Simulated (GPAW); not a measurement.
**NaFeN: optical spectrum from first principles**

Aim: the dielectric function of NaFeN, and the optical constants that follow from it.

Program: GPAW 26.7.0. Level of theory: DFT, RPBE, plane-wave PAW (GPAW data sets), scalar-relativistic, RPA, optical limit. Results are calculated unless marked as measured.

## (1) Starting point

It takes space group P6_3mc (No. 186, hexagonal). The conventional cell has a = 2.979 Å, b = 2.979 Å, c = 9.678 Å, α = 90.00°, β = 90.00°, γ = 120.00°. Nearest to Fe lie 3 N at 1.78 Å. Nearest to Na lie 4 N at 2.55 to 2.95 Å and 3 Fe at 2.91 Å and 6 Na at 2.98 Å. N has 3 Fe at 1.78 Å and 4 Na at 2.55 to 2.95 Å nearest. Farther neighbours and most contacts between anions are not listed.

Coordinates:

```
Fe Na N
1.0
     2.97920    0.00000    0.00000
    -1.48960    2.58006    0.00000
     0.00000    0.00000    9.67759
Fe Na N
2 2 2
Cartesian
  0.0000 0.0000 0.1758
  0.0000 0.0000 5.0146
  0.0000 1.7200 2.5229
  1.4896 0.8600 7.3616
  1.4896 0.8600 0.6366
  0.0000 1.7200 5.4754
```

## (2) Ground state

First the ground state: is it a metal or has it a gap?

This step: DFT, RPBE, plane-wave PAW (GPAW data sets), scalar-relativistic, ground state (GPAW 26.7.0).

The input, gs.py:

```python
from ase import Atoms
from ase.dft.bandgap import bandgap
from gpaw import GPAW, PW, FermiDirac

atoms = Atoms(['Fe', 'Fe', 'Na', 'Na', 'N', 'N'],
              cell=[[2.979198686698, 0.000000000029, 0.000000000000],
                    [-1.489599343374, 2.580061745587, 0.000000000000],
                    [0.000000000000, 0.000000000000, 9.677590760000]],
              scaled_positions=[[0.000000000000, 0.000000000000, 0.018166370000],
                                [0.000000000000, 0.000000000000, 0.518166370000],
                                [0.333333333333, 0.666666666667, 0.260690160000],
                                [0.666666666667, 0.333333333333, 0.760690160000],
                                [0.666666666667, 0.333333333333, 0.065783470000],
                                [0.333333333333, 0.666666666667, 0.565783470000]],
              pbc=[True, True, True])
atoms.set_initial_magnetic_moments([3.0, 3.0, 0.0, 0.0, 0.0, 0.0])
atoms.calc = GPAW(mode=PW(400), xc='RPBE', kpts={'size': (9, 9, 3), 'gamma': True},
                  occupations=FermiDirac(0.05), maxiter=150, txt='gs.txt')
print('energy (eV)', atoms.get_potential_energy())
print('Fermi level (eV)', atoms.calc.get_fermi_level())
print('valence electrons', atoms.calc.get_number_of_electrons())
print('gap (eV)', bandgap(atoms.calc, output=None)[0])
print('direct gap (eV)', bandgap(atoms.calc, direct=True, output=None)[0])
print('moments', atoms.get_magnetic_moments().round(3).tolist())
atoms.calc.write('gs.gpw')
```

The run is started by

```sh
> OMP_NUM_THREADS=1 python gs.py
```

Numbers of over 12 decimals in the logs are rounded to 6 here.

Output:

```text
__  _  _
 | _ |_)|_||  |
 |__||  | ||/\| - 26.7.0

Versions:
  Python: 3.12.14
  ASE:    3.29.0
  Numpy:  2.5.5
  Scipy:  1.18.1
  Libxc:  7.0.0

Input parameters:
  mode=PW(ecut=400.0),
  kpts=MonkhorstPack(size=(9, 9, 3), gamma=True),
  maxiter=150,
  occupations=Occupations(name='fermi-dirac', width=0.05, fixmagmom=False),
  xc=XC(name='RPBE')

Diagonalizing LCAO Hamiltonian
Converting LCAO to pw mode

           Na
        N

       Fe

        Na

           N
       Fe

Atoms  # Å, Bohr magnetons
|   | symbol |         x |        y |        z |    initial magnetic moments |
| 0 |     Fe |  0.000000 | 0.000000 | 0.175807 | ( 0.0000,  0.0000,  3.0000) |
| 1 |     Fe |  0.000000 | 0.000000 | 5.014602 | ( 0.0000,  0.0000,  3.0000) |
| 2 |     Na | -0.000000 | 1.720041 | 2.522853 | ( 0.0000,  0.0000,  0.0000) |
| 3 |     Na |  1.489599 | 0.860021 | 7.361648 | ( 0.0000,  0.0000,  0.0000) |
| 4 |      N |  1.489599 | 0.860021 | 0.636626 | ( 0.0000,  0.0000,  0.0000) |
| 5 |      N | -0.000000 | 1.720041 | 5.475421 | ( 0.0000,  0.0000,  0.0000) |

Unit cell  # Å
| periodic |         x |        y |        z |  lengths |     angles |
|      yes |  2.979199 | 0.000000 | 0.000000 | 2.979199 |  90.000000 |
|      yes | -1.489599 | 2.580062 | 0.000000 | 2.979199 |  90.000000 |
|      yes |  0.000000 | 0.000000 | 9.677591 | 9.677591 | 120.000000 |

Number of symmetries: 6
Symmetry operations  # r_c * U_cc + t_c -> r_c
|   | kind |            matrix            |
| 0 |  σ   |  1, 1, 0,  0,-1, 0,  0, 0, 1 |
| 1 |  E   |  1, 0, 0,  0, 1, 0,  0, 0, 1 |
| 2 |  C3  |  0, 1, 0, -1,-1, 0,  0, 0, 1 |
| 3 |  σ   |  0,-1, 0, -1, 0, 0,  0, 0, 1 |
| 4 |  σ   | -1, 0, 0,  1, 1, 0,  0, 0, 1 |
| 5 |  C3  | -1,-1, 0,  1, 0, 0,  0, 0, 1 |

BZ-sampling:
  Number of BZ points: 243
  Number of IBZ points: 31

  Monkhorst-Pack size: [9, 9, 3]
  Monkhorst-Pack shift: [0, 0, 0]

K-points  # in reciprocal-cell coordinates
|     |                                coordinates |     weight |
|   0 | (  0.00000000,   0.00000000,   0.00000000) | 0.00411523 |
|   1 | (  0.00000000,   0.00000000,   0.33333333) | 0.00823045 |
|   2 | (  0.11111111,   0.00000000,  -0.33333333) | 0.02469136 |
|   3 | (  0.11111111,   0.00000000,   0.00000000) | 0.02469136 |
|   4 | (  0.11111111,   0.00000000,   0.33333333) | 0.02469136 |
|   5 | (  0.22222222,  -0.11111111,   0.00000000) | 0.02469136 |
|   6 | (  0.22222222,  -0.11111111,   0.33333333) | 0.04938272 |
|   7 | (  0.22222222,   0.00000000,  -0.33333333) | 0.02469136 |
|   8 | (  0.22222222,   0.00000000,   0.00000000) | 0.02469136 |
|   9 | (  0.22222222,   0.00000000,   0.33333333) | 0.02469136 |
| ... |                                            |            |
|  30 | (  0.44444444,   0.44444444,   0.33333333) | 0.04938272 |

Plane wave coefficients: 1377
Cutoff: 400.0 eV

Spin-components: 2 (collinear spins)
Bands:           32
Projectors:      32
Spin-degeneracy: 1
Datatype:        complex128

Parallelization:
  kpt:    1
  domain: 1
  band:   1

Density:
  Valence electrons: 40.0
  Components: 2
  Grid points: [14 14 45]
  Charge: 0.0  # |e|

Potential:
  Grid points: [14 14 45]

species:
  Fe:
    name:    Iron
    id:
    Z:       26.0
    valence: 8
    core:    18
    charge:  0.0  # [|e|]
    compensation charges:
      type: gauss
      rc: 0.33  # [Å]
      lmax: 2
    cutoffs:
      filter: 2.06  # [Å]
      core: 2.67  # [Å]
    projectors
    | kind |    occ | energy [eV] | rcut [Å] |
    |   4s |  2.000 |      -5.218 |    1.164 |
    |   4p |  0.000 |      -1.321 |    1.058 |
    |   3d |  6.000 |      -7.447 |    1.058 |
    |    s |        |      21.993 |    1.164 |
    |    p |        |      25.890 |    1.058 |
    |    d |        |      19.764 |    1.058 |

    Using partial waves for Fe as LCAO basis

  Na:
    name:    Sodium
    id:
    Z:       11.0
    valence: 7
    core:    4
    charge:  0.0  # [|e|]
    compensation charges:
      type: gauss
      rc: 0.37  # [Å]
      lmax: 2
    cutoffs:
      filter: 2.17  # [Å]
      core: 2.59  # [Å]
    projectors
    | kind |    occ | energy [eV] | rcut [Å] |
    |   3s |  1.000 |      -2.721 |    1.201 |
    |   2p |  6.000 |     -28.640 |    1.217 |
    |   3p |  0.000 |      -0.777 |    1.217 |
    |    s |        |      24.491 |    1.201 |
    |    d |        |       0.000 |    1.238 |

    Using partial waves for Na as LCAO basis

  N:
    name:    Nitrogen
    id:
    Z:       7.0
    valence: 5
    core:    2
    charge:  0.0  # [|e|]
    compensation charges:
      type: gauss
      rc: 0.18  # [Å]
      lmax: 2
    cutoffs:
      filter: 1.11  # [Å]
      core: 0.96  # [Å]
    projectors
    | kind |    occ | energy [eV] | rcut [Å] |
    |   2s |  2.000 |     -18.658 |    0.603 |
    |   2p |  3.000 |      -7.050 |    0.529 |
    |    s |        |       8.553 |    0.603 |
    |    p |        |      20.161 |    0.529 |
    |    d |        |       0.000 |    0.577 |

    Using partial waves for N as LCAO basis

Reference energy: -81059.568070  # eV

eigensolver:
  PPCG
  Converge bands: occupied
  niter=2

density mixing:
  MSR1-Mixer
  Pratt-step length: 0.05
  Maximum mixing coefficient: 0.75
  Old densities: 10
  SVD Regularization: 0.005
  Good broyden scale: 1.0
  Trust region scale: 1.0
  Backstep threshold: 4.0
  History deletion threshold: 6.0
  Fourier metric: weight=20.0, sigma=0.015

occupation numbers:
  Fermi-Dirac:
    width: 0.0500  # eV

poisson solver:
  ecut: 3200.0  # eV

xc functional:
  name: RPBE with 2 nearest neighbor stencil

convergence criteria:
- Maximum [total energy] change in last 3 cyles: 0.0005 eV / valence electron
- Maximum integral of absolute [dens]ity change: 0.0001 electrons / valence electron
- Maximum integral of absolute [eigenst]ate change: 4e-08 eV^2 / valence electron
maximum number of iterations: 150

SCF iterations
|iter     |      energy | eigst |  dens |  magmom |
|iter:   1||  -31.506771 | +0.02 |       |  +6.0234|
|iter:   2||  -30.900200 | -1.74 | -0.86 |  +5.9437|
|iter:   3||  -61.138793 | -0.84 | -0.90 |  +4.4506|
|iter:   4|| -150.437321 | +0.72 | -0.40 |  +4.6238|
|iter:   5||  -36.610862 | +0.45 | -0.21 |  +3.6629|
|iter:   6||  -33.310068 | -0.78 | -0.71 |  +3.0727|
|iter:   7||  -33.405210 | -0.80 | -0.86 |  +1.7679|
|iter:   8||  -31.710724 | -1.49 | -0.90 |  +1.7218|
|iter:   9||  -31.426403 | -1.65 | -1.18 |  +1.2193|
|iter:  10||  -31.482448 | -1.81 | -1.36 |  +0.7440|
|iter:  11||  -31.527902 | -2.09 | -1.52 |  +0.0269|
|iter:  12||  -31.501699 | -2.84 | -1.70 |  +0.2980|
|iter:  13||  -31.524784 | -3.13 | -1.88 |  -0.0667|
|iter:  14||  -31.526452 | -3.64 | -2.13 |  -0.0173|
|iter:  15||  -31.526382c| -4.59 | -2.59 |  -0.0337|
|iter:  16||  -31.526136c| -5.18 | -2.78 |  +0.0187|
|iter:  17||  -31.525965c| -4.85 | -2.95 |  -0.0140|
|iter:  18||  -31.525925c| -5.46 | -3.04 |  -0.0120|
|iter:  19||  -31.525866c| -5.38 | -3.20 |  +0.0039|
|iter:  20||  -31.525846c| -5.96 | -3.30 |  +0.0026|
|iter:  21||  -31.525851c| -6.70 | -3.69 |  +0.0008|
|iter:  22||  -31.525851c| -7.49c| -4.08c|  +0.0003|

Converged in 22 steps
SCF loop duration: 76.363 s (3.471 s/step)
Energy contributions relative to reference atoms: (reference = -81059.568070)

Energy contributions:
  Kinetic:          26.024064
  Coulomb:         -20.142005
  Zero:              0.518053
  External:          0.000000
  Xc:              -37.925345
  Entropy:          -0.001238
  Spinorbit:         0.000000
  ----------------------------
  Free energy:     -31.526470
  Extrapolated:    -31.525851

dipole moment: (-7.272670, -12.597583, -22.144687)  # |e|*Ang

Total magnetic moment: (0.000000, 0.000000, 0.000289)

Local magnetic moments
|        x |        y |         z |
| 0.000000 | 0.000000 | -0.000237 |  # Fe   0
| 0.000000 | 0.000000 | -0.000240 |  # Fe   1
| 0.000000 | 0.000000 |  0.000026 |  # Na   2
| 0.000000 | 0.000000 |  0.000042 |  # Na   3
| 0.000000 | 0.000000 |  0.000079 |  # N    4
| 0.000000 | 0.000000 |  0.000043 |  # N    5

Fermi level: 6.161
Eigenvalues  # (at kpt = [0.000, 0.000, 0.000])
| band index |      eig [eV] | occ [0-1] |      eig [eV] | occ [0-1] |
|          0 |       -18.187 |     1.000 |       -18.187 |     1.000 |
|        ... |               |           |               |           |
|         12 |         0.413 |     1.000 |         0.413 |     1.000 |
|         13 |         0.615 |     1.000 |         0.615 |     1.000 |
|         14 |         3.344 |     1.000 |         3.345 |     1.000 |
|         15 |         4.244 |     1.000 |         4.244 |     1.000 |
|         16 |         5.365 |     1.000 |         5.365 |     1.000 |
|         17 |         5.366 |     1.000 |         5.366 |     1.000 |
|         18 |         5.367 |     1.000 |         5.366 |     1.000 |
|         19 |         5.368 |     1.000 |         5.367 |     1.000 |
|         20 |         7.854 |     0.000 |         7.854 |     0.000 |
|         21 |         8.626 |     0.000 |         8.626 |     0.000 |
|         22 |        10.249 |     0.000 |        10.249 |     0.000 |
|         23 |        10.267 |     0.000 |        10.267 |     0.000 |
|         24 |        10.267 |     0.000 |        10.267 |     0.000 |
|         25 |        10.273 |     0.000 |        10.273 |     0.000 |
|         26 |        10.273 |     0.000 |        10.273 |     0.000 |
|         27 |        13.096 |     0.000 |        13.096 |     0.000 |
|        ... |               |           |               |           |
|         31 |        21.218 |     0.000 |        21.219 |     0.000 |

Gap: 0.399 eV
Transition (v -> c):
  (s=0, k=11, n=19, [0.33, -0.11, 0.00]) -> (s=1, k=17, n=20, [0.33, 0.33, 0.33])
Direct/indirect transitions are different
Direct gap: 0.700 eV
Transition at: (s=0->1, k=16, n=19, [0.33, 0.33, 0.00])

--- standard output ---
energy (eV) -31.525851
Fermi level (eV) 6.161468
valence electrons 40.0
gap (eV) 0.399061
direct gap (eV) 0.700316
moments [-0.0, -0.0, 0.0, 0.0, 0.0, 0.0]
```

Elapsed: 83 s, on 1 thread of Intel Xeon Platinum 8375C at 2.90GHz (Ice Lake), shared host; peak memory 0.2 GiB.

Read-outs, printed or worked out from the files:

* energy: -31.53 eV
* Fermi energy: 6.161 eV
* gap on the k-mesh: 0.3991 eV
* direct gap on the mesh: 0.7003 eV
* electrons: 40

There is a gap, 0.40 eV on this mesh (points off the mesh can give less), so no carriers' term is needed.

## (3) Bands for the response

At the fixed density, many empty bands are solved on the mesh of the response, since the spectrum sums over them.

This step: DFT, RPBE, plane-wave PAW (GPAW data sets), scalar-relativistic, bands at fixed density (GPAW 26.7.0).

The input, nscf.py:

```python
from ase.dft.bandgap import bandgap
from gpaw import GPAW, FermiDirac

calc = GPAW('gs.gpw').fixed_density(kpts={'size': (12, 12, 6), 'gamma': True}, nbands=52, convergence={'bands': 46},
                                    occupations=FermiDirac(0.001), txt='nscf.txt')
print('gap (eV)', bandgap(calc, output=None)[0])
print('direct gap (eV)', bandgap(calc, direct=True, output=None)[0])
print('top band over the Fermi level (eV)', min(calc.get_eigenvalues(kpt=k)[45] for k in range(len(calc.get_ibz_k_points()))) - calc.get_fermi_level())
calc.write('full.gpw', mode='all')
```

The run is started by

```sh
> OMP_NUM_THREADS=1 python nscf.py
```

Output:

```text
Diagonalizing LCAO Hamiltonian
Converting LCAO to pw mode
convergence criteria:
- Maximum integral of absolute [eigenst]ate change: 4e-08 eV^2 / valence electron
maximum number of iterations: 150

SCF iterations
|iter     |      energy | eigst |  dens |  magmom |
|iter:   1||             | +2.60 |       |  +0.0003|
|iter:   2||             | +1.49 |       |  +0.0003|
|iter:   3||             | +0.39 |       |  +0.0003|
|iter:   4||             | -0.72 |       |  +0.0003|
|iter:   5||             | -1.59 |       |  +0.0003|
|iter:   6||             | -2.36 |       |  +0.0003|
|iter:   7||             | -3.01 |       |  +0.0003|
|iter:   8||             | -3.65 |       |  +0.0003|
|iter:   9||             | -4.22 |       |  +0.0003|
|iter:  10||             | -4.80 |       |  +0.0003|
|iter:  11||             | -5.33 |       |  +0.0003|
|iter:  12||             | -5.88 |       |  +0.0003|
|iter:  13||             | -6.39 |       |  +0.0003|
|iter:  14||             | -6.92 |       |  +0.0003|
|iter:  15||             | -7.26 |       |  +0.0003|
|iter:  16||             | -7.49c|       |  +0.0003|
SCF steps: 16
  __  _  _
 | _ |_)|_||  |
 |__||  | ||/\| - 26.7.0

Versions:
  Python: 3.12.14
  ASE:    3.29.0
  Numpy:  2.5.5
  Scipy:  1.18.1
  Libxc:  7.0.0

Input parameters:
  mode=PW(ecut=400.0),
  convergence={'bands': 46},
  gpts=array([14, 14, 45]),
  kpts=MonkhorstPack(size=(12, 12, 6), gamma=True),
  maxiter=150,
  nbands=52,
  occupations=Occupations(name='fermi-dirac', width=0.001, fixmagmom=False),
  parallel={},
  xc=XC(name='RPBE')

--- standard output ---
gap (eV) 0.350433
direct gap (eV) 0.697141
top band over the Fermi level (eV) 19.513186
```

It took 3.8 min on 1 thread; peak memory 0.45 GiB.

Read-outs, printed or worked out from the files:

- gap on the k-mesh: 0.3504 eV
- direct gap on the mesh: 0.6971 eV

(Continued in part 2 of 2.)

[Machine, clock and banner lines and Python warnings are left out of the logs.]

[Logs are printed without paths, hosts, clocks, repeated set-up lines and the standing remarks that a program may print on its own settings, such as how far it seeks lower states.]

[Hosts, paths, dates, database ids (printed as entryN), source tags and the programs' standing remarks are cut or masked in the printed files.]
